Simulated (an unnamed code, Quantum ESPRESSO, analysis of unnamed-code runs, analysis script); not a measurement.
Records of electronic-structure calculations.

**V_Li in Li2O (Fm-3m): levels and formation energies (Quantum ESPRESSO)**

The cell holds 80 atoms: 53 Li and 27 O. Its edges and angles: a = 9.719 Å, b = 9.719 Å, c = 9.719 Å, α = 60.0°, β = 60.0°, γ = 60.0°. It derives from Li2O (space group Fm-3m). Nearest the centre at fractional (0.250, 0.583, 0.583): Li25 at 2.06 Å, Li16 at 2.06 Å, Li22 at 2.06 Å, Li49 at 2.07 Å, Li43 at 2.07 Å, Li40 at 2.09 Å, O50 at 2.10 Å, O26 at 2.11 Å.

| Quantity | Value |
| --- | --- |
| method | Quantum ESPRESSO plane-wave DFT, PBEsol, GBRV 1.5 PBEsol potentials; relaxation of all atoms of a defect supercell (and 2 further levels or steps) |
| program | Quantum ESPRESSO 7.5 and analysis script |
| settings of one run | k points one point (1/4, 1/4, 1/4), cutoff 544.228 eV, 165 bands, potential files Li: li_pbesol_v1.4.uspp.F.UPF, O: o_pbesol_v1.2.uspp.F.UPF, valence Li: 3.0, O: 6.0 e, potential kinds Li: us, O: us, pp set GBRV 1.5 PBEsol, ecut scale 0.9, cell from relaxed with Quantum ESPRESSO at this level in an earlier run |
| cost | 4 runs, 11 min in all on 4 MPI ranks of Intel Xeon Platinum 8488C (Sapphire Rapids), shared host (the runs of this entry) |
| notes | The program’s warnings: SCF correction compared to forces is large and the system is metallic, specify occupations. Of the steps between neighbouring charges, (+1/0) (-0.18 eV) lies outside the gap. Where such a step puts a carrier into a host band, it costs more at these k-points than at the band edge (no band-filling term is applied), and its value means little; where the carrier stays bound, the too small gap or a large relaxation puts the step outside. Keep in mind: one k-point off the zone centre stands for the whole zone; the host was not tested for a distortion of lower energy; PBEsol makes the gap too small and tends to spread out bound carriers. |
| gap of the host | 4.89 eV |
| formation energy at charge minus 1, Fermi level at the valence top, the exchanged atoms from their elements | 3.85 eV |

With Quantum ESPRESSO, V_Li has (0/−1) at 0.28 eV from the valence top, in doubt (see the remarks), in a gap of 4.89 eV (charges −1 to +1 were run). The largest correction, 0.369 eV at charge −1, is 0.323 eV from the point charge and 0.046 eV from the shift.

[Hosts, paths, dates, database ids (printed as entryN), source tags and the programs' standing remarks are cut or masked in the printed files.]
